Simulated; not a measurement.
# G0W0 on several functionals: SiC (P6_3mc)

Aim: G0W0 for SiC (P6_3mc) on several starting functionals, at one mesh, band count and screening cutoff.

Calculated with an electronic-structure code; G0W0 on several functionals, plane waves, PAW.

Report form: the programs' logs are mostly left out.

In doubt: masses and optical values from hybrid runs of this build are listed as unsure (steps 3, 4), which bears on the screening that GW takes from such a start.

### 1. The starting structure

The structure is hexagonal, space group P6_3mc (No. 186). Conventional cell: a = 3.076 Å, b = 3.076 Å, c = 10.071 Å, α = 90.00°, β = 90.00°, γ = 120.00°. Nearest to Si lie 4 C at 1.88 to 1.89 Å. C has 4 Si at 1.88 to 1.89 Å nearest. Nearest to C lie 4 Si at 1.88 to 1.89 Å. Farther neighbours are not listed.

The cell and positions are those that the Materials Project relaxed with its own functionals (PBE, PBE+U or r2SCAN), kept fixed.

### 2. G0W0 on PBE

G0W0 replaces the xc potential by the self-energy, built once from these orbitals. Only a window of levels is corrected, while the sums run over the empty bands that the input names. This step takes hard PAW files.

This step: G0W0 on PBE, plane waves, PAW.

input.yaml

```yaml
crystal:
  lattice:
    - [3.0756941497, 0.0, 0.0]
    - [-1.5378470748, 2.6636292679, 0.0]
    - [0.0, 0.0, 10.07064648]
  atoms:
    - { symbol: Si, position: [0.66666667, 0.33333333, 0.93784198] }
    - { symbol: Si, position: [0.33333333, 0.66666667, 0.43784198] }
    - { symbol: Si, position: [0.0, 0.0, 0.68789438] }
    - { symbol: Si, position: [0.0, 0.0, 0.18789438] }
    - { symbol: C, position: [0.66666667, 0.33333333, 0.74980259] }
    - { symbol: C, position: [0.33333333, 0.66666667, 0.24980259] }
    - { symbol: C, position: [0.0, 0.0, 0.50046005] }
    - { symbol: C, position: [0.0, 0.0, 0.00046005] }
kpoints:
  mp_grid: { grid: [9, 9, 2] }
hamiltonian:
  xc: pbe
  pseudopotentials: { kind: paw, source: dft }
scf:
  occupations: { method: fixed }
gw:
  n_empty_bands: 490
  ecut_chi: 190.0
  qp_bands: [v2, c2]
  qp_kpoints: band_edges
  screening: { model: contour_deformation }
```

On the command line:

```
$ dft run input.yaml --threads 3 --pin off --max-ram 92160MiB --backend cuda --events-out ev --progress --plain --runs-dir out --devices 1 --max-vram 13GiB  # rebuilt from the run's record
```

The job ended after 64 s (1 × NVIDIA H100 80GB HBM3 (shared by 6 runs) with 3 threads of AMD EPYC 7R13 (Zen 3), shared host; peak memory 2.9 GiB).

This step gave:

* bands summed: 506
* RPA ε∞ on this mesh (eigenvalues): 6.645, 6.645, 6.926
* plane waves in the screening matrix: 497
* q-points in the mesh: 162
* G0W0 gap on the mesh: 3.260 eV
* k of the valence top: 0, 0, 0
* k of the conduction bottom: 0, 0.4444, 0
* starting gap on the mesh: 2.340 eV
* Z at the valence top: 0.7887
* Z at the conduction bottom: 0.8148
* least direct G0W0 gap on the computed points: 4.459 eV

The gap on the mesh goes from 2.34 eV to 3.26 eV, a correction of +0.92 eV. Between the two edge states, bare exchange in place of the xc potential would open the gap by 6.92 eV, and correlation takes back 6.00 eV.

### 3. G0W0 on HSE06

One-shot GW remembers its start. Another functional's orbitals and levels show by how much.

This step: G0W0 on HSE06, plane waves, PAW.

input.yaml: that of step 2 with these lines changed.

```diff
@@ -17,3 +17,3 @@
 hamiltonian:
-  xc: pbe
+  xc: hse06
   pseudopotentials: { kind: paw, source: dft }
```

Wall time 2.9 min (1 × NVIDIA H100 80GB HBM3 (shared by 6 runs) with 3 threads); peak memory 3.5 GiB; 4.4 min of CPU time.

This step gave:

| Property | Result |
| --- | --- |
| bands summed | 506 |
| RPA ε∞ on this mesh (eigenvalues) | 5.521, 5.521, 5.713 |
| plane waves in the screening matrix | 497 |
| q-points in the mesh | 162 |
| G0W0 gap on the mesh | 3.653 eV |
| k of the valence top | 0, 0, 0 |
| k of the conduction bottom | 0, 0.4444, 0 |
| starting gap on the mesh | 3.262 eV |
| Z at the valence top | 0.8114 |
| Z at the conduction bottom | 0.8346 |
| least direct G0W0 gap on the computed points | 4.887 eV |

Against the run with 9×9×2 mesh, 490 empty bands, screening to 190 eV, hard PAW files on PBE, the gap moves by +0.39 eV, while the start moved by +0.92 eV.

### 4. G0W0 on PBE0

This step: G0W0 on PBE0, plane waves, PAW.

input.yaml: that of step 3 with these lines changed.

```diff
@@ -17,3 +17,3 @@
 hamiltonian:
-  xc: hse06
+  xc: pbe0
   pseudopotentials: { kind: paw, source: dft }
```

Run time: 2.7 min. Hardware: 1 × NVIDIA H100 80GB HBM3 (shared by 6 runs) with 3 threads; peak memory 3.4 GiB; 3.5 min of CPU time.

This step gave:

```yaml
bands_summed: 506
rpa_eps_infinity_on_this_mesh_eigenvalues: 5.148, 5.148, 5.307
plane_waves_in_the_screening_matrix: 497
g0w0_gap_on_the_mesh: 3.821 eV
k_of_the_valence_top: 0, 0, 0
k_of_the_conduction_bottom: 0, 0.4444, 0
starting_gap_on_the_mesh: 3.986 eV
least_direct_g0w0_gap_on_the_computed_points: 5.066 eV
```

Against the run with 9×9×2 mesh, 490 empty bands, screening to 190 eV, hard PAW files on HSE06, the gap moves by +0.17 eV, while the start moved by +0.72 eV.

### 5. The starts together

All on the 9×9×2 mesh with 490 empty bands and screening to 190 eV. Times are wall times on 1 × NVIDIA H100 80GB HBM3 (shared by 6 runs) with 3 threads of AMD EPYC 7R13 (Zen 3), shared host, good to a factor of about two.

| start | starting gap (eV) | shift (eV) | G0W0 gap (eV) | RPA ε∞ (harmonic mean) | Z (valence, conduction) | time |
| --- | --- | --- | --- | --- | --- | --- |
| PBE | 2.34 | +0.92 | 3.26 | 6.74 | 0.79, 0.81 | 64 s |
| HSE06 | 3.26 | +0.39 | 3.65 | 5.58 | 0.81, 0.83 | 2.9 min |
| PBE0 | 3.99 | −0.17 | 3.82 | 5.20 | 0.82, 0.84 | 2.7 min |

The parts of the quasiparticle energy at the two band edges (eV; QP = start + Σx + Σc − Vxc):

| run | edge | start | Σx | Σc | Vxc | Z | QP |
| --- | --- | --- | --- | --- | --- | --- | --- |
| PBE | valence top | 9.61 | -18.25 | 1.83 | -15.75 | 0.79 | 8.94 |
| PBE | conduction bottom | 11.95 | -7.41 | -4.17 | -11.82 | 0.81 | 12.20 |
| HSE06 | valence top | 9.02 | -18.31 | 1.71 | -16.30 | 0.81 | 8.73 |
| HSE06 | conduction bottom | 12.28 | -7.16 | -4.07 | -11.32 | 0.83 | 12.38 |
| PBE0 | valence top | 8.65 | -18.32 | 1.64 | -16.68 | 0.82 | 8.64 |
| PBE0 | conduction bottom | 12.63 | -7.15 | -3.99 | -10.97 | 0.84 | 12.46 |

For a hybrid start, Vxc holds its share of exact exchange.

### 6. Summary of results

| Property | Result |
| --- | --- |
| G0W0@PBE | 3.26 eV (start 2.34 eV) |
| G0W0@HSE06 | 3.65 eV (start 3.26 eV) |
| G0W0@PBE0 | 3.82 eV (start 3.99 eV) |
| known limits | not at the basis limit |

**Reading.** The starting gaps span 1.65 eV and the G0W0 gaps 0.56 eV. Between PBE and PBE0, 0.56 eV of the 1.65 eV survives, 34 %. PBE0 screens less than PBE (ε∞ 5.20 against 6.74). Of the 0.56 eV by which its G0W0 gap is higher, the correlation part gives +0.37 eV, and exchange with the one-particle terms, which follow the orbitals, +0.19 eV. On PBE0 the correction is negative: that start lies above its own G0W0 value. The smallest correction, −0.17 eV, is on PBE0, the start nearest to reproducing itself. Bands and cutoff are finite, so the gap is not at the basis limit. The miss can reach some tenths of an eV and take either sign; the mesh is an error of its own.

[Paths, hosts, dates, memory and timing lines, banners, echoed tables and standing remarks are left out of the program output.]

[Logs are printed without paths, hosts, clocks, repeated set-up lines and the standing remarks that a program may print on its own settings, such as how far it seeks lower states.]

[Runs of the session that timed out or met a known fault of the program may be left out.]

[Cells called generated may have been cut or substituted from an entry of the Crystallography Open Database or the Materials Project.]

[Hosts, paths, dates, database ids (printed as entryN), source tags and the programs' standing remarks are cut or masked in the printed files.]
